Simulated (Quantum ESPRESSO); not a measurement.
**AlCr2: orders under volume**

How does volume change the magnetic state of AlCr2?

Calculated with Quantum ESPRESSO 7.5; PBE; plane waves with GBRV 1.5 PBE potentials, no spin-orbit coupling.

## Step 1: The structure

It takes space group I4/mmm (No. 139, tetragonal). The conventional cell has a = 2.931 Å, b = 2.931 Å, c = 8.626 Å, α = 90.00°, β = 90.00°, γ = 90.00°. Nearest to Al lie 10 Cr at 2.61 to 2.72 Å. Cr has 4 Cr at 2.36 Å and 5 Al at 2.61 to 2.72 Å nearest. Farther neighbours are not listed.

The cell comes from Materials Project 2023-11-01, a database of computed structures, and need not be the stable phase.

## Step 2: Volume 0.92, ferro ++

All lengths scale alike; the factor is that of the volume. Atoms keep their fractional places. Seeded atoms are those given a starting moment.

Input file pw.in:

```
&CONTROL
  calculation = 'scf'
  prefix = 'pwscf'
  outdir = './tmp'
  pseudo_dir = './pseudo'
  disk_io = 'nowf'
  tprnfor = .true.
  tstress = .true.
/
&SYSTEM
  ibrav = 0
  celldm(1) = 8
  nat = 3
  ntyp = 2
  ecutwfc = 40
  ecutrho = 280
  nbnd = 26
  occupations = 'smearing'
  smearing = 'fd'
  degauss = 0.00367493
  nspin = 2
  starting_magnetization(1) = 0
  starting_magnetization(2) = 0.1786
/
&ELECTRONS
  conv_thr = 6d-09
  electron_maxstep = 150
  mixing_beta = 0.3
/
ATOMIC_SPECIES
Al     26.9815 al_pbe_v1.uspp.F.UPF
Cr     51.9961 cr_pbe_v1.5.uspp.F.UPF
CELL_PARAMETERS alat
  -0.3366598154137    0.3366598154137    0.9908358919128
   0.3366598154137   -0.3366598154137    0.9908358919128
   0.3366598154137    0.3366598154137   -0.9908358919128
ATOMIC_POSITIONS crystal
Al      0.0000000000    0.0000000000    0.0000000000
Cr      0.3154927300    0.3154927300    0.0000000000
Cr      0.6845072700    0.6845072700    0.0000000000
K_POINTS automatic
14 14 14 0 0 0
```

Command:

```
$ OMP_NUM_THREADS=1 mpirun -n 4 pw.x -nk 4 -in pw.in > pw.out
```

Log:

```text
Program PWSCF v.7.5 starts

     Message from routine setup:
     using ibrav=0 with symmetry is DISCOURAGED, use correct ibrav instead

     K-points division:     npool     =       4
     Subspace diagonalization in iterative solution of the eigenvalue problem:

     bravais-lattice index     =            0
     lattice parameter (alat)  =       8.0000  a.u.
     unit-cell volume          =     229.9928 (a.u.)^3
     number of atoms/cell      =            3
     number of atomic types    =            2
     number of electrons       =        31.00
     number of Kohn-Sham states=           26
     kinetic-energy cutoff     =      40.0000  Ry
     charge density cutoff     =     280.0000  Ry
     scf convergence threshold =      6.0E-09
     mixing beta               =       0.3000
     number of iterations used =            8  plain     mixing
     Exchange-correlation=  SLA  PW   PBX  PBC
                           (   1   4   3   4   0   0   0)

     celldm(1)=   8.000000  celldm(2)=   0.000000  celldm(3)=   0.000000
     celldm(4)=   0.000000  celldm(5)=   0.000000  celldm(6)=   0.000000

     crystal axes: (cart. coord. in units of alat)
               a(1) = (  -0.336660   0.336660   0.990836 )
               a(2) = (   0.336660  -0.336660   0.990836 )
               a(3) = (   0.336660   0.336660  -0.990836 )

     reciprocal axes: (cart. coord. in units 2 pi/alat)
               b(1) = ( -0.000000  1.485179  0.504624 )
               b(2) = (  1.485179 -0.000000  0.504624 )
               b(3) = (  1.485179  1.485179  0.000000 )

     PseudoPot. # 1 for Al read from file:
     al_pbe_v1.uspp.F.UPF
     Pseudo is Ultrasoft + core correction, Zval =  3.0

     PseudoPot. # 2 for Cr read from file:
     cr_pbe_v1.5.uspp.F.UPF
     Pseudo is Ultrasoft + core correction, Zval = 14.0

     atomic species   valence    mass     pseudopotential
     Al                3.00    26.98150     Al( 1.00)
     Cr               14.00    51.99610     Cr( 1.00)

     Starting magnetic structure
     atomic species   magnetization
     Al              0.000
     Cr              0.179

     16 Sym. Ops., with inversion, found

   Cartesian axes

     site n.     atom                  positions (alat units)
         1        Al     tau(   1) = (   0.0000000   0.0000000   0.0000000  )
         2        Cr     tau(   2) = (   0.0000000   0.0000000   0.6252030  )
         3        Cr     tau(   3) = (  -0.0000000  -0.0000000   1.3564687  )

     number of k points=   244  Fermi-Dirac smearing, width (Ry)=  0.0037

     Number of k-points >= 100: set verbosity='high' to print them.

     Dense  grid:    18119 G-vectors     FFT dimensions: (  48,  48,  48)

     Smooth grid:     7879 G-vectors     FFT dimensions: (  36,  36,  36)

     Check: negative core charge=   -0.000007
     Generating pointlists ...
     new r_m :   0.2476 (alat units)  1.9810 (a.u.) for type    1
     new r_m :   0.2237 (alat units)  1.7895 (a.u.) for type    2

     Initial potential from superposition of free atoms

     starting charge      28.9975, renormalised to      31.0000

     negative rho (up, down):  6.855E-04 4.754E-04
     Starting wfcs are   24 randomized atomic wfcs +    2 random wfcs

     Self-consistent Calculation

     iteration #  1     ecut=    40.00 Ry     beta= 0.30
     Davidson diagonalization with overlap
     ethr =  1.00E-02,  avg # of iterations =  5.7

     negative rho (up, down):  1.125E-03 1.428E-03

     total energy              =    -356.56315217 Ry
     estimated scf accuracy    <       5.22301263 Ry

     total magnetization       =     1.17 Bohr mag/cell
     absolute magnetization    =     1.29 Bohr mag/cell

     iteration #  2     ecut=    40.00 Ry     beta= 0.30
     Davidson diagonalization with overlap
     ethr =  1.00E-02,  avg # of iterations =  2.1

     negative rho (up, down):  6.494E-04 1.488E-03

     total energy              =    -357.57709811 Ry
     estimated scf accuracy    <       0.60571718 Ry

     total magnetization       =     1.61 Bohr mag/cell
     absolute magnetization    =     1.79 Bohr mag/cell

     [... further iterations left out ...]

     iteration # 13     ecut=    40.00 Ry     beta= 0.30
     Davidson diagonalization with overlap
     ethr =  4.06E-10,  avg # of iterations =  2.0

     negative rho (up, down):  5.930E-04 5.930E-04

     total energy              =    -357.70307933 Ry
     estimated scf accuracy    <       0.00000001 Ry

     total magnetization       =     0.00 Bohr mag/cell
     absolute magnetization    =     0.00 Bohr mag/cell

     iteration # 14     ecut=    40.00 Ry     beta= 0.30
     Davidson diagonalization with overlap
     ethr =  4.40E-11,  avg # of iterations =  2.0

     negative rho (up, down):  5.930E-04 5.929E-04

     Magnetic moment per site  (integrated on atomic sphere of radius R)
     atom   1 (R=0.248)  charge=  1.4826  magn=  0.0000
     atom   2 (R=0.224)  charge= 11.9217  magn= -0.0002
     atom   3 (R=0.224)  charge= 11.9217  magn= -0.0002

     End of self-consistent calculation

     Number of k-points >= 100: set verbosity='high' to print the bands.

     the Fermi energy is    16.9817 ev

!    total energy              =    -357.70307940 Ry
     estimated scf accuracy    <          5.2E-09 Ry
     smearing contrib. (-TS)   =      -0.00150584 Ry
     internal energy E=F+TS    =    -357.70157357 Ry

     The total energy is F=E-TS. E is the sum of the following terms:
     one-electron contribution =    -180.45873850 Ry
     hartree contribution      =     106.76790902 Ry
     xc contribution           =     -49.58237433 Ry
     ewald contribution        =    -234.42836975 Ry

     total magnetization       =    -0.00 Bohr mag/cell
     absolute magnetization    =     0.00 Bohr mag/cell

     convergence has been achieved in  14 iterations

     negative rho (up, down):  5.930E-04 5.929E-04

     Forces acting on atoms (cartesian axes, Ry/au):

     atom    1 type  1   force =    -0.00000000   -0.00000000   -0.00000000
     atom    2 type  2   force =     0.00000000    0.00000000    0.02070218
     atom    3 type  2   force =     0.00000000    0.00000000   -0.02070218

     Total force =     0.029277     Total SCF correction =     0.000372

     Computing stress (Cartesian axis) and pressure

     negative rho (up, down):  5.930E-04 5.929E-04
          total   stress  (Ry/bohr**3)                   (kbar)     P=      245.77
   0.00172022   0.00000000   0.00000000          253.05        0.00        0.00
   0.00000000   0.00172022   0.00000000            0.00      253.05        0.00
   0.00000000   0.00000000   0.00157171            0.00        0.00      231.21

=------------------------------------------------------------------------------=
   JOB DONE.
=------------------------------------------------------------------------------=
```

The job ended after 2.4 min (4 MPI ranks of Arm Neoverse V1, shared host; peak memory 0.5 GiB).

Spin moment in the atom's sphere by atom:

```
atom  spin moment in the atom's sphere (μB)
 Al1                                 0.0000
 Cr2                                -0.0002
 Cr3                                -0.0002
```

Numbers from this step:

| Property | Result |
| --- | --- |
| smearing term TS | 0.02049 eV |
| pressure | 24.58 GPa |
| magnetization | 0 μB |
| absolute magnetization | 0 μB |
| final state | non-magnetic |

## Step 3: Volume 0.92, antiferro +-

Changes to pw.in since step 2:

```diff
@@ -13,6 +13,6 @@
   nat = 3
-  ntyp = 2
+  ntyp = 3
   ecutwfc = 40
   ecutrho = 280
-  nbnd = 26
+  nbnd = 23
   occupations = 'smearing'
@@ -23,2 +23,3 @@
   starting_magnetization(2) = 0.1786
+  starting_magnetization(3) = -0.1786
 /
@@ -31,3 +32,4 @@
 Al     26.9815 al_pbe_v1.uspp.F.UPF
-Cr     51.9961 cr_pbe_v1.5.uspp.F.UPF
+Cr1    51.9961 cr_pbe_v1.5.uspp.F.UPF
+Cr2    51.9961 cr_pbe_v1.5.uspp.F.UPF
 CELL_PARAMETERS alat
@@ -38,4 +40,4 @@
 Al      0.0000000000    0.0000000000    0.0000000000
-Cr      0.3154927300    0.3154927300    0.0000000000
-Cr      0.6845072700    0.6845072700    0.0000000000
+Cr1     0.3154927300    0.3154927300    0.0000000000
+Cr2     0.6845072700    0.6845072700    0.0000000000
 K_POINTS automatic
```

Log:

```text
     [... lines left out ...]
Program PWSCF v.7.5 starts
     [... lines left out ...]
     number of atoms/cell      =            3
     [... lines left out ...]
     number of electrons       =        31.00
     number of Kohn-Sham states=           23
     kinetic-energy cutoff     =      40.0000  Ry
     charge density cutoff     =     280.0000  Ry
     scf convergence threshold =      6.0E-09
     [... lines left out ...]
      8 Sym. Ops. (no inversion) found
     [... lines left out ...]
     number of k points=   244  Fermi-Dirac smearing, width (Ry)=  0.0037
     [... lines left out ...]
     iteration # 22     ecut=    40.00 Ry     beta= 0.30
     [... lines left out ...]
     Magnetic moment per site  (integrated on atomic sphere of radius R)
     atom   1 (R=0.248)  charge=  1.4826  magn= -0.0000
     atom   2 (R=0.224)  charge= 11.9217  magn=  0.0001
     atom   3 (R=0.224)  charge= 11.9217  magn=  0.0000
     [... lines left out ...]
     the Fermi energy is    16.9818 ev
!    total energy              =    -357.70307941 Ry
     estimated scf accuracy    <          5.9E-10 Ry
     smearing contrib. (-TS)   =      -0.00150582 Ry
     [... lines left out ...]
     total magnetization       =     0.00 Bohr mag/cell
     absolute magnetization    =     0.00 Bohr mag/cell
     convergence has been achieved in  22 iterations
     [... lines left out ...]
     Total force =     0.029295     Total SCF correction =     0.000063
     [... lines left out ...]
          total   stress  (Ry/bohr**3)                   (kbar)     P=      245.02
     [... lines left out ...]
```

Elapsed: 3.3 min, on 4 MPI ranks; peak memory 0.48 GiB.

Spin moment in the atom's sphere by atom:

```
atom  spin moment in the atom's sphere (μB)
 Al1                                 0.0000
 Cr2                                 0.0001
 Cr3                                 0.0000
```

Read from the output:

```yaml
smearing_term_ts: 0.02049 eV
pressure: 24.50 GPa
magnetization: 0 μB
absolute_magnetization: 0 μB
final_state: non-magnetic
```

## Step 4: Volume 0.92, no spin polarisation

Input file pw.in:

```
&CONTROL
  calculation = 'scf'
  prefix = 'pwscf'
  outdir = './tmp'
  pseudo_dir = './pseudo'
  disk_io = 'nowf'
  tprnfor = .true.
  tstress = .true.
/
&SYSTEM
  ibrav = 0
  celldm(1) = 8
  nat = 3
  ntyp = 2
  ecutwfc = 40
  ecutrho = 280
  nbnd = 23
  occupations = 'smearing'
  smearing = 'fd'
  degauss = 0.00367493
/
&ELECTRONS
  conv_thr = 6d-09
  electron_maxstep = 150
  mixing_beta = 0.3
/
ATOMIC_SPECIES
Al     26.9815 al_pbe_v1.uspp.F.UPF
Cr     51.9961 cr_pbe_v1.5.uspp.F.UPF
CELL_PARAMETERS alat
  -0.3366598154137    0.3366598154137    0.9908358919128
   0.3366598154137   -0.3366598154137    0.9908358919128
   0.3366598154137    0.3366598154137   -0.9908358919128
ATOMIC_POSITIONS crystal
Al      0.0000000000    0.0000000000    0.0000000000
Cr      0.3154927300    0.3154927300    0.0000000000
Cr      0.6845072700    0.6845072700    0.0000000000
K_POINTS automatic
14 14 14 0 0 0
```

Log:

```text
     [... lines left out ...]
Program PWSCF v.7.5 starts
     [... lines left out ...]
     number of atoms/cell      =            3
     [... lines left out ...]
     number of electrons       =        31.00
     number of Kohn-Sham states=           23
     kinetic-energy cutoff     =      40.0000  Ry
     charge density cutoff     =     280.0000  Ry
     scf convergence threshold =      6.0E-09
     [... lines left out ...]
     16 Sym. Ops., with inversion, found
     [... lines left out ...]
     number of k points=   244  Fermi-Dirac smearing, width (Ry)=  0.0037
     [... lines left out ...]
     iteration # 13     ecut=    40.00 Ry     beta= 0.30
     [... lines left out ...]
     the Fermi energy is    16.9817 ev
!    total energy              =    -357.70308242 Ry
     estimated scf accuracy    <          9.4E-11 Ry
     smearing contrib. (-TS)   =      -0.00150582 Ry
     [... lines left out ...]
     convergence has been achieved in  13 iterations
     [... lines left out ...]
     Total force =     0.029295     Total SCF correction =     0.000038
     [... lines left out ...]
          total   stress  (Ry/bohr**3)                   (kbar)     P=      245.21
     [... lines left out ...]
```

Run time: 62 s. Hardware: 4 MPI ranks; peak memory 0.37 GiB.

This step gave:

| Property | Result |
| --- | --- |
| smearing term TS | 0.02049 eV |
| pressure | 24.52 GPa |
| final state | non-magnetic (no spin polarisation) |

## Step 5: Volume 1.08, ferro ++

Changes to pw.in since step 4:

```diff
@@ -16,3 +16,3 @@
   ecutrho = 280
-  nbnd = 23
+  nbnd = 26
   occupations = 'smearing'
@@ -20,2 +20,5 @@
   degauss = 0.00367493
+  nspin = 2
+  starting_magnetization(1) = 0
+  starting_magnetization(2) = 0.1786
 /
@@ -30,5 +33,5 @@
 CELL_PARAMETERS alat
-  -0.3366598154137    0.3366598154137    0.9908358919128
-   0.3366598154137   -0.3366598154137    0.9908358919128
-   0.3366598154137    0.3366598154137   -0.9908358919128
+  -0.3551429983881    0.3551429983881    1.0452344279101
+   0.3551429983881   -0.3551429983881    1.0452344279101
+   0.3551429983881    0.3551429983881   -1.0452344279101
 ATOMIC_POSITIONS crystal
```

Log:

```text
     [... lines left out ...]
Program PWSCF v.7.5 starts
     [... lines left out ...]
     number of atoms/cell      =            3
     [... lines left out ...]
     number of electrons       =        31.00
     number of Kohn-Sham states=           26
     kinetic-energy cutoff     =      40.0000  Ry
     charge density cutoff     =     280.0000  Ry
     scf convergence threshold =      6.0E-09
     [... lines left out ...]
     16 Sym. Ops., with inversion, found
     [... lines left out ...]
     number of k points=   244  Fermi-Dirac smearing, width (Ry)=  0.0037
     [... lines left out ...]
     iteration # 16     ecut=    40.00 Ry     beta= 0.30
     [... lines left out ...]
     Magnetic moment per site  (integrated on atomic sphere of radius R)
     atom   1 (R=0.261)  charge=  1.5343  magn= -0.0000
     atom   2 (R=0.236)  charge= 12.0604  magn=  0.0001
     atom   3 (R=0.236)  charge= 12.0604  magn=  0.0001
     [... lines left out ...]
     the Fermi energy is    14.1298 ev
!    total energy              =    -357.71683939 Ry
     estimated scf accuracy    <          5.8E-10 Ry
     smearing contrib. (-TS)   =      -0.00178932 Ry
     [... lines left out ...]
     total magnetization       =     0.00 Bohr mag/cell
     absolute magnetization    =     0.00 Bohr mag/cell
     convergence has been achieved in  16 iterations
     [... lines left out ...]
     Total force =     0.016022     Total SCF correction =     0.000010
     [... lines left out ...]
          total   stress  (Ry/bohr**3)                   (kbar)     P=      -98.50
     [... lines left out ...]
```

Wall time 3.4 min (4 MPI ranks); peak memory 0.59 GiB.

Numbers from this step:

* smearing term TS: 0.02434 eV
* pressure: -9.850 GPa
* magnetization: 0 μB
* absolute magnetization: 0 μB
* final state: non-magnetic
* largest moment: 0 μB

## Step 6: Trends

The runs not shown differ from these in the moved quantity alone.

Weakly magnetic means a largest site moment between 0.06 and 0.15 μB, which need not be converged. States, by row:

```
volume      ferro ++       antiferro +-  no spin polarisation
  0.92  non-magnetic       non-magnetic          non-magnetic
  0.96  non-magnetic       non-magnetic          non-magnetic
     1  non-magnetic       non-magnetic          non-magnetic
  1.04  non-magnetic    weakly magnetic          non-magnetic
  1.08  non-magnetic  antiferromagnetic          non-magnetic
```

The largest site moment by volume:

```
volume (factor)  ferro ++ (μB)  antiferro +- (μB)
         0.9200         1.7e-4             1.4e-4
         0.9600         6.0e-5             1.5e-4
         1.0000         5.1e-5             3.0e-4
         1.0400         5.1e-5             0.0644
         1.0800         1.0e-4              0.629
```

Energy less that of the parallel start against volume; values in meV a seeded atom:

```
volume (factor)  antiferro +-  no spin polarisation
         0.9200       -1.9e-5               -0.0205
         0.9600        1.4e-5               -0.0205
         1.0000        1.8e-5               -0.0206
         1.0400       0.00654               -0.0207
         1.0800         -2.28               -0.0207
```

Energy over the lowest against volume; values in meV an atom:

```
volume (factor)  ferro ++  antiferro +-  no spin polarisation
         0.9200      83.5          83.5                  83.5
         0.9600      25.9          25.9                  25.9
         1.0000    0.0385        0.0385                0.0248
         1.0400    0.0138        0.0181                     0
         1.0800      21.1          19.6                  21.1
```

## Step 7: What came out

```yaml
moment_parallel_start: 5.1e-5 to 1.7e-4 μB
states_met_from_these_starts: antiferromagnetic, non-magnetic and weakly magnetic
```

What this shows: The parallel start holds no moment at any point. Some or all runs of the second start lost their moments or typed signs, and their energies are those of the state reached. The largest moment of the start antiferro +- lies between 1.4e-4 and 0.629 μB.

[Logs and program files are shortened in this print: banners, set-up blocks, solver, clock and traceback lines can be left out without a mark of their own.]

[Logs are printed without paths, hosts, clocks, repeated set-up lines and the standing remarks that a program may print on its own settings, such as how far it seeks lower states.]

[Hosts, paths, dates, database ids (printed as entryN), source tags and the programs' standing remarks are cut or masked in the printed files.]

[Where a cell is said to come from a database of computed structures, the database is the Materials Project.]
